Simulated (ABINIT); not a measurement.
Planning a run of ABINIT 10.8.3 on AlP (F-43m). The input:

```
acell 3*1.0 Angstrom
rprim 
  -0.000000000000 2.736483713000 2.736483713000
  2.736483713000 -0.000000000000 2.736483713000
  2.736483713000 2.736483713000 -0.000000000000
ntypat 2
znucl 13 15
natom 2
typat 1 2
xred 
  0.000000000000 0.000000000000 0.000000000000
  0.750000000000 0.750000000000 0.750000000000
pp_dirpath "pseudos"
pseudos "Al.upf, P.upf"
ecut 18
ngkpt 4 4 4
nshiftk 1
shiftk 0 0 0
kptopt 1
chksymbreak 0
istwfk *1
occopt 1
irdwfk 1
optdriver 4
nband 158
gwcalctyp 0
ecutsigx 18
symsigma 1
nkptgw 3
kptgw 
  0.0000000000 0.0000000000 0.0000000000
  0.5000000000 0.5000000000 0.0000000000
  0.5000000000 0.0000000000 0.0000000000
bdgw 
  2 8
  3 6
  3 7
ecuteps 9.7
irdscr 1
ppmodel 1
indata_prefix "in"
outdata_prefix "out"
tmpdata_prefix "tmp"
```

```sh
OMP_NUM_THREADS=1 mpirun -n 8 abinit run.abi > log
```

**Question.** How long will it take on 8 MPI ranks of AMD EPYC 7B13 (Zen 3), shared host, and how much memory?

It took 29 s; on shared hardware allow 14 s to 57 s. Peak host memory was 1.6 GiB.

[Paths, hosts, dates, memory and timing lines, banners, echoed tables and standing remarks are left out of the program output.]

[Logs are printed without paths, hosts, clocks, repeated set-up lines and the standing remarks that a program may print on its own settings, such as how far it seeks lower states.]

[Runs of the session that timed out or met a known fault of the program may be left out.]

[Hosts, paths, dates, database ids (printed as entryN), source tags and the programs' standing remarks are cut or masked in the printed files.]

[G0W0 gaps are taken among the corrected bands and points alone; a level outside them can change the order at an edge.]

[Where the unnamed code stands beside ABINIT at settings called matched, ABINIT's density can come from a denser mesh and the files from another edition; pairs whose starting gaps differed by over 0.03 eV were left out, so agreement reads better than it is.]
